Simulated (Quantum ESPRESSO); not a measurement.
# Angle-resolved view of monolayer T-CdCl2, strain +2 %, part 2 of 3

How far below the vacuum do the levels of monolayer T-CdCl2, strain +2 % lie, and where along the normal do they sit? Spin–orbit coupling is left out of the bands unless a step names it.

Quantum ESPRESSO 7.5; DFT, PBEsol, plane waves, ultrasoft GBRV pseudopotentials, scalar-relativistic.

So far, gap on the k-mesh (eV): step 2 (relaxation) 3.87.

## (3) Self-consistent run

The self-consistent run comes first.

The input, scf.in:

```
&control
  calculation = 'scf'
  prefix = 'pes'
  outdir = './tmp'
  pseudo_dir = './pp'
  tprnfor = .true.
/
&system
  ibrav = 0
  nat = 3
  ntyp = 2
  ecutwfc = 40.0
  ecutrho = 200.0
  occupations = 'smearing'
  nbnd = 21
  smearing = 'fd'
  degauss = 0.00147
/
&electrons
  conv_thr = 1.8e-08
  mixing_beta = 0.3
  electron_maxstep = 120
  mixing_mode = 'local-TF'
/
ATOMIC_SPECIES
Cl 35.4500 cl_pbesol_v1.4.uspp.F.UPF
Cd 112.4140 cd_pbesol_v1.uspp.F.UPF
CELL_PARAMETERS angstrom
 3.926999720 0.000000000 0.000000000
 -1.963499860 3.400879930 0.000000000
 0.000000000 0.000000000 17.909997220
ATOMIC_POSITIONS crystal
Cl 0.333333330 0.666666670 0.576567210
Cd 0.666666670 0.333333330 0.500000000
Cl 0.000000000 0.000000000 0.423432790
K_POINTS automatic
12 12 1 0 0 0
```

Run with:

```sh
OMP_NUM_THREADS=1 mpirun -n 4 pw.x -nk 4 -in scf.in > scf.out
```

The log of the run:

```text
[banner, memory and clock lines left out]
Program PWSCF v.7.5 starts

          URL

     Message from routine setup:
     using ibrav=0 with symmetry is DISCOURAGED, use correct ibrav instead

     G-vector sticks info

     bravais-lattice index     =            0
     lattice parameter (alat)  =       7.4210  a.u.
     unit-cell volume          =    1614.1515 (a.u.)^3
     number of atoms/cell      =            3
     number of atomic types    =            2
     number of electrons       =        26.00
     number of Kohn-Sham states=           21
     kinetic-energy cutoff     =      40.0000  Ry
     charge density cutoff     =     200.0000  Ry
     scf convergence threshold =      1.8E-08
     mixing beta               =       0.3000
     number of iterations used =            8  local-TF  mixing
     Exchange-correlation= SLA  PW   PSX  PSC
                           (   1   4  10   8   0   0   0)

     celldm(1)=   7.420954  celldm(2)=   0.000000  celldm(3)=   0.000000
     celldm(4)=   0.000000  celldm(5)=   0.000000  celldm(6)=   0.000000

     crystal axes: (cart. coord. in units of alat)
               a(1) = (   1.000000   0.000000   0.000000 )
               a(2) = (  -0.500000   0.866025   0.000000 )
               a(3) = (   0.000000   0.000000   4.560733 )

     reciprocal axes: (cart. coord. in units 2 pi/alat)
               b(1) = (  1.000000  0.577351 -0.000000 )
               b(2) = (  0.000000  1.154701  0.000000 )
               b(3) = (  0.000000 -0.000000  0.219263 )

     PseudoPot. # 1 for Cl read from file:
     ./pp/cl_pbesol_v1.4.uspp.F.UPF
     Pseudo is Ultrasoft + core correction, Zval =  7.0
     Generated by new atomic code, or converted to UPF format
     Using radial grid of  909 points,  6 beta functions with:
                l(1) =   0
                l(2) =   0
                l(3) =   1
                l(4) =   1
                l(5) =   2
                l(6) =   2
     Q(r) pseudized with  8 coefficients,  rinner =    1.300   1.300   1.300
                                                       1.300   1.300

     PseudoPot. # 2 for Cd read from file:
     ./pp/cd_pbesol_v1.uspp.F.UPF
     Pseudo is Ultrasoft + core correction, Zval = 12.0
     Generated by new atomic code, or converted to UPF format
     Using radial grid of  889 points,  6 beta functions with:
                l(1) =   0
                l(2) =   0
                l(3) =   1
                l(4) =   1
                l(5) =   2
                l(6) =   2
     Q(r) pseudized with  6 coefficients,  rinner =    1.000   1.000   1.000
                                                       1.000   1.000

     atomic species   valence    mass     pseudopotential
     Cl                7.00    35.45000     Cl( 1.00)
     Cd               12.00   112.41400     Cd( 1.00)

     12 Sym. Ops., with inversion, found ( 6 have fractional translation)

   Cartesian axes

     site n.     atom                  positions (alat units)
         1        Cl     tau(   1) = (  -0.0000000   0.5773500   2.6295691  )
         2        Cd     tau(   2) = (   0.5000000   0.2886750   2.2803665  )
         3        Cl     tau(   3) = (   0.0000000   0.0000000   1.9311639  )

     number of k points=    19  Fermi-Dirac smearing, width (Ry)=  0.0015
                       cart. coord. in units 2pi/alat
        k(    1) = (   0.0000000   0.0000000   0.0000000), wk =   0.0138889
        k(    2) = (   0.0000000   0.0962251   0.0000000), wk =   0.0833333
        k(    3) = (   0.0000000   0.1924502   0.0000000), wk =   0.0833333
        k(    4) = (   0.0000000   0.2886753   0.0000000), wk =   0.0833333
        k(    5) = (   0.0000000   0.3849004   0.0000000), wk =   0.0833333
        k(    6) = (   0.0000000   0.4811254   0.0000000), wk =   0.0833333
        k(    7) = (   0.0000000  -0.5773505   0.0000000), wk =   0.0416667
        k(    8) = (   0.0833333   0.1443376   0.0000000), wk =   0.0833333
        k(    9) = (   0.0833333   0.2405627   0.0000000), wk =   0.1666667
        k(   10) = (   0.0833333   0.3367878   0.0000000), wk =   0.1666667
        k(   11) = (   0.0833333   0.4330129   0.0000000), wk =   0.1666667
        k(   12) = (   0.0833333   0.5292380   0.0000000), wk =   0.1666667
        k(   13) = (   0.1666667   0.2886753   0.0000000), wk =   0.0833333
        k(   14) = (   0.1666667   0.3849004   0.0000000), wk =   0.1666667
        k(   15) = (   0.1666667   0.4811254   0.0000000), wk =   0.1666667
        k(   16) = (   0.1666667   0.5773505   0.0000000), wk =   0.0833333
        k(   17) = (   0.2500000   0.4330129   0.0000000), wk =   0.0833333
        k(   18) = (   0.2500000   0.5292380   0.0000000), wk =   0.1666667
        k(   19) = (   0.3333333   0.5773505   0.0000000), wk =   0.0277778

     Dense  grid:    77049 G-vectors     FFT dimensions: (  36,  36, 160)

     Smooth grid:    55079 G-vectors     FFT dimensions: (  30,  30, 144)

     Check: negative core charge=   -0.000001

     Initial potential from superposition of free atoms

     starting charge      25.4999, renormalised to      26.0000

     negative rho (up, down):  5.204E-02 0.000E+00
     Starting wfcs are   17 randomized atomic wfcs +    4 random wfcs

     per-process dynamical memory:    63.3 Mb

     Self-consistent Calculation

     iteration #  1     ecut=    40.00 Ry     beta= 0.30
     Davidson diagonalization with overlap
     ethr =  1.00E-02,  avg # of iterations =  8.4

     Threshold (ethr) on eigenvalues was too large:
     Diagonalizing with lowered threshold

     Davidson diagonalization with overlap
     ethr =  1.57E-04,  avg # of iterations =  5.1

     negative rho (up, down):  5.162E-02 0.000E+00

     total energy              =    -181.13528932 Ry
     estimated scf accuracy    <       0.04209167 Ry

     iteration #  2     ecut=    40.00 Ry     beta= 0.30
     Davidson diagonalization with overlap
     ethr =  1.62E-04,  avg # of iterations =  1.0

     negative rho (up, down):  5.094E-02 0.000E+00

     total energy              =    -181.12349942 Ry
     estimated scf accuracy    <       0.02674691 Ry

     iteration #  3     ecut=    40.00 Ry     beta= 0.30
     Davidson diagonalization with overlap
     ethr =  1.03E-04,  avg # of iterations =  2.0

     negative rho (up, down):  5.158E-02 0.000E+00

     total energy              =    -181.12752350 Ry
     estimated scf accuracy    <       0.00115156 Ry

     iteration #  4     ecut=    40.00 Ry     beta= 0.30
     Davidson diagonalization with overlap
     ethr =  4.43E-06,  avg # of iterations =  6.8

     negative rho (up, down):  5.346E-02 0.000E+00

     total energy              =    -181.12736370 Ry
     estimated scf accuracy    <       0.00062460 Ry

     iteration #  5     ecut=    40.00 Ry     beta= 0.30
     Davidson diagonalization with overlap
     ethr =  2.40E-06,  avg # of iterations =  4.2

     negative rho (up, down):  5.344E-02 0.000E+00

     total energy              =    -181.12743053 Ry
     estimated scf accuracy    <       0.00012871 Ry

     iteration #  6     ecut=    40.00 Ry     beta= 0.30
     Davidson diagonalization with overlap
     ethr =  4.95E-07,  avg # of iterations =  4.1

     negative rho (up, down):  5.338E-02 0.000E+00

     total energy              =    -181.12741432 Ry
     estimated scf accuracy    <       0.00007707 Ry

     iteration #  7     ecut=    40.00 Ry     beta= 0.30
     Davidson diagonalization with overlap
     ethr =  2.96E-07,  avg # of iterations =  3.1

     negative rho (up, down):  5.313E-02 0.000E+00

     total energy              =    -181.12741493 Ry
     estimated scf accuracy    <       0.00003238 Ry

     iteration #  8     ecut=    40.00 Ry     beta= 0.30
     Davidson diagonalization with overlap
     ethr =  1.25E-07,  avg # of iterations =  2.5

     negative rho (up, down):  5.087E-02 0.000E+00

     total energy              =    -181.12737715 Ry
     estimated scf accuracy    <       0.00001891 Ry

     iteration #  9     ecut=    40.00 Ry     beta= 0.30
     Davidson diagonalization with overlap
     ethr =  7.27E-08,  avg # of iterations =  6.0

     negative rho (up, down):  5.069E-02 0.000E+00

     total energy              =    -181.12737916 Ry
     estimated scf accuracy    <       0.00000371 Ry

     iteration # 10     ecut=    40.00 Ry     beta= 0.30
     Davidson diagonalization with overlap
     ethr =  1.43E-08,  avg # of iterations =  1.1

     negative rho (up, down):  5.028E-02 0.000E+00

     total energy              =    -181.12737718 Ry
     estimated scf accuracy    <       0.00000184 Ry

     iteration # 11     ecut=    40.00 Ry     beta= 0.30
     Davidson diagonalization with overlap
     ethr =  7.07E-09,  avg # of iterations =  2.5

     negative rho (up, down):  5.022E-02 0.000E+00

     total energy              =    -181.12737760 Ry
     estimated scf accuracy    <       0.00000014 Ry

     iteration # 12     ecut=    40.00 Ry     beta= 0.30
     Davidson diagonalization with overlap
     ethr =  5.24E-10,  avg # of iterations =  4.0

     negative rho (up, down):  5.019E-02 0.000E+00

     total energy              =    -181.12737768 Ry
     estimated scf accuracy    <       0.00000006 Ry

     iteration # 13     ecut=    40.00 Ry     beta= 0.30
     Davidson diagonalization with overlap
     ethr =  2.12E-10,  avg # of iterations =  2.0

     negative rho (up, down):  5.018E-02 0.000E+00

     End of self-consistent calculation

          k = 0.0000 0.0000 0.0000 (  6939 PWs)   bands (ev):

   -18.0793 -17.4598 -10.9584 -10.9584 -10.7276 -10.5125 -10.5125  -7.0268
    -5.2244  -5.2244  -5.0904  -4.6351  -4.6351  -0.7499   1.4259   2.8814
     3.1127   3.9324   4.3264   4.3264   4.9885

          k = 0.0000 0.0962 0.0000 (  6921 PWs)   bands (ev):

   -18.0517 -17.4611 -10.9447 -10.9336 -10.7124 -10.5194 -10.5137  -7.0639
    -5.3836  -5.2861  -5.0644  -4.7656  -4.6352  -0.5622   1.6483   2.9424
     3.1939   3.7909   4.3447   4.4420   5.0476

          k = 0.0000 0.1925 0.0000 (  6939 PWs)   bands (ev):

   -17.9741 -17.4652 -10.9102 -10.8642 -10.6707 -10.5371 -10.5122  -7.1829
    -5.7615  -5.4536  -5.0782  -4.9873  -4.6340  -0.1367   2.1391   3.0648
     3.4374   3.6340   4.5315   4.7342   5.2163

          k = 0.0000 0.2887 0.0000 (  6921 PWs)   bands (ev):

   -17.8623 -17.4731 -10.8730 -10.7762 -10.6075 -10.5518 -10.4962  -7.3809
    -6.2132  -5.6789  -5.3894  -4.8857  -4.6305   0.2262   2.3638   3.4445
     3.8386   3.9670   4.8517   5.0477   5.4043

          k = 0.0000 0.3849 0.0000 (  6921 PWs)   bands (ev):

   -17.7400 -17.4869 -10.8505 -10.7384 -10.5405 -10.5068 -10.4598  -7.6015
    -6.6572  -5.9011  -5.5823  -4.7880  -4.6260   0.3126   2.4123   4.0961
     4.3171   4.6295   5.2219   5.2536   5.3557

          k = 0.0000 0.4811 0.0000 (  6883 PWs)   bands (ev):

   -17.6328 -17.5115 -10.8436 -10.7532 -10.5175 -10.4196 -10.3930  -7.7644
    -6.9958  -6.0628  -5.6678  -4.7201  -4.6225   0.2384   2.4535   4.6720
     4.8361   5.2594   5.2599   5.3269   5.7593

          k = 0.0000-0.5774 0.0000 (  6868 PWs)   bands (ev):

   -17.5600 -17.5533 -10.8429 -10.7646 -10.5078 -10.4021 -10.3426  -7.8226
    -7.1245  -6.1219  -5.6906  -4.6961  -4.6212   0.1934   2.4596   4.8064
     5.1285   5.2575   5.5398   5.7065   6.0729

          k = 0.0833 0.1443 0.0000 (  6935 PWs)   bands (ev):

   -17.9990 -17.4638 -10.9204 -10.8861 -10.6846 -10.5312 -10.5141  -7.1421
    -5.5896  -5.4983  -5.0129  -4.9008  -4.6838  -0.2556   2.0289   3.0196
     3.3563   3.6165   4.4625   4.6358   5.1871

          k = 0.0833 0.2406 0.0000 (  6925 PWs)   bands (ev):

[...]
3.6825   3.7383   4.7211   4.8827   5.4878

          k = 0.0833 0.3368 0.0000 (  6917 PWs)   bands (ev):

[...]
4.1270   4.2567   5.0628   5.0954   5.4945

          k = 0.0833 0.4330 0.0000 (  6886 PWs)   bands (ev):

[...]
4.5615   4.9175   5.2355   5.3879   5.5163

          k = 0.0833 0.5292 0.0000 (  6868 PWs)   bands (ev):

[...]
4.9982   5.1700   5.4160   5.6422   6.0564

          k = 0.1667 0.2887 0.0000 (  6903 PWs)   bands (ev):

[...]
4.0751   4.0944   4.9968   5.0303   5.5510

          k = 0.1667 0.3849 0.0000 (  6895 PWs)   bands (ev):

[...]
4.5323   4.6516   5.2301   5.3377   5.4295

          k = 0.1667 0.4811 0.0000 (  6878 PWs)   bands (ev):

[...]
4.8976   5.0981   5.3889   5.6346   5.8593

          k = 0.1667 0.5774 0.0000 (  6872 PWs)   bands (ev):

   -17.5509 -17.5358 -10.7802 -10.7006 -10.5081 -10.4416 -10.3936  -7.8438
    -6.9425  -6.3794  -5.8286  -4.7979  -4.6859   0.5141   3.1457   4.6147
     5.1293   5.1485   5.5595   5.6687   6.3950

          k = 0.2500 0.4330 0.0000 (  6869 PWs)   bands (ev):

   -17.6139 -17.5000 -10.7699 -10.6467 -10.5399 -10.4927 -10.4351  -7.7846
    -6.7099  -6.4555  -5.7851  -4.9042  -4.6697   0.6527   3.7565   3.7728
     4.8800   5.0239   5.4061   5.6882   5.8121

          k = 0.2500 0.5292 0.0000 (  6865 PWs)   bands (ev):

   -17.5544 -17.5168 -10.7253 -10.6509 -10.5111 -10.4779 -10.4387  -7.8560
    -6.7468  -6.5396  -6.0101  -4.8453  -4.7027   0.7036   3.7693   4.2818
     4.9479   5.3072   5.6012   5.7860   6.4303

          k = 0.3333 0.5774 0.0000 (  6876 PWs)   bands (ev):

   -17.5277 -17.5277 -10.6611 -10.6611 -10.4926 -10.4926 -10.4702  -7.8778
    -6.6170  -6.6170  -6.2029  -4.7763  -4.7763   0.7742   4.2047   4.2047
     4.7845   5.4395   5.7524   5.7524   6.8094

     the Fermi energy is    -2.4738 ev

!    total energy              =    -181.12737770 Ry
     estimated scf accuracy    <          2.6E-09 Ry
     smearing contrib. (-TS)   =       0.00000000 Ry
     internal energy E=F+TS    =    -181.12737770 Ry

     The total energy is F=E-TS. E is the sum of the following terms:
     one-electron contribution =    -651.11963235 Ry
     hartree contribution      =     334.96344282 Ry
     xc contribution           =     -57.75621961 Ry
     ewald contribution        =     192.78503145 Ry

     convergence has been achieved in  13 iterations

     negative rho (up, down):  5.018E-02 0.000E+00

     Forces acting on atoms (cartesian axes, Ry/au):

     atom    1 type  1   force =     0.00000000    0.00000000    0.00097670
     atom    2 type  2   force =     0.00000000    0.00000000    0.00000000
     atom    3 type  1   force =     0.00000000   -0.00000000   -0.00097670

     Total force =     0.001381     Total SCF correction =     0.000069

     XML data file, charge density, pseudopotentials, collected wavefunctions

                                        0.00s GPU  (     306 calls)
```

Elapsed: 28 s, on 4 MPI ranks of Arm Neoverse V1, shared host; 1.9 min of CPU time.

Numbers from this step:

| Quantity | Value |
| --- | --- |
| free energy | -2464.3635 eV |

## (4) Planar potential and vacuum level

pp.x writes the bare plus Hartree potential and average.x takes its planar mean, whose flat part in the vacuum is the vacuum level.

The input, pp.in:

```
&inputpp
  prefix = 'pes'
  outdir = './tmp'
  filplot = 'v.dat'
  plot_num = 11
/
```

The input, average.in:

```
1
v.dat
1.0
400
3
3.779
```

Run with:

```sh
OMP_NUM_THREADS=1 pp.x -in pp.in > pp.out
OMP_NUM_THREADS=1 average.x < average.in > average.out
```

The log of the run:

```text
[banner, memory and clock lines left out]
Program POST-PROC v.7.5 starts

          URL

     ./tmp/pes.save/

     IMPORTANT: XC functional enforced from input :
     Exchange-correlation= PBESOL
                           (   1   4  10   8   0   0   0)
     Any further DFT definition will be discarded
     Please, verify this is what you really want

     G-vector sticks info

     Check: negative core charge=   -0.000001

     negative rho (up, down):  5.018E-02 0.000E+00

     Calling punch_plot, plot_num =  11
     Writing data to file  v.dat
     Message from routine chdens:
     namelist plot not found or invalid, exiting
```

Wall time 2.1 s (1 MPI rank).

This step gave:

```
ionisation potential, upper face                                    : 8.002 eV
upper vacuum level less the lowest empty level (Kohn–Sham affinity) : 4.130 eV
ionisation potential, lower face                                    : 8.002 eV
```

From the valence-band maximum. Table of planar mean, electrostatic potential by z:

z (Å), planar mean, electrostatic potential (eV) and a bar from the least value:
```
        0       8.00 ##############################
        1       8.00 ##############################
        2       8.00 ##############################
        3       8.00 ##############################
        4       8.00 ##############################
        5       8.00 ##############################
        6       7.83 ##############################
        7       3.13 ##################
        8      -3.10 ###
        9      -4.09 
       10      -4.29 
       11       4.38 #####################
       12       7.88 ##############################
       13       8.00 ##############################
       14       8.00 ##############################
       15       8.00 ##############################
       16       8.00 ##############################
       17       8.00 ##############################
```

(Continued in part 3 of 3.)

[Logs are printed without paths, hosts, clocks, repeated set-up lines and the standing remarks that a program may print on its own settings, such as how far it seeks lower states.]

[Hosts, paths, dates, database ids (printed as entryN), source tags and the programs' standing remarks are cut or masked in the printed files.]

[Maps of the electrostatic potential energy from the unnamed code leave out the sawtooth potential of an applied field or a dipole correction, so their vacuum need not be flat; work functions include it.]
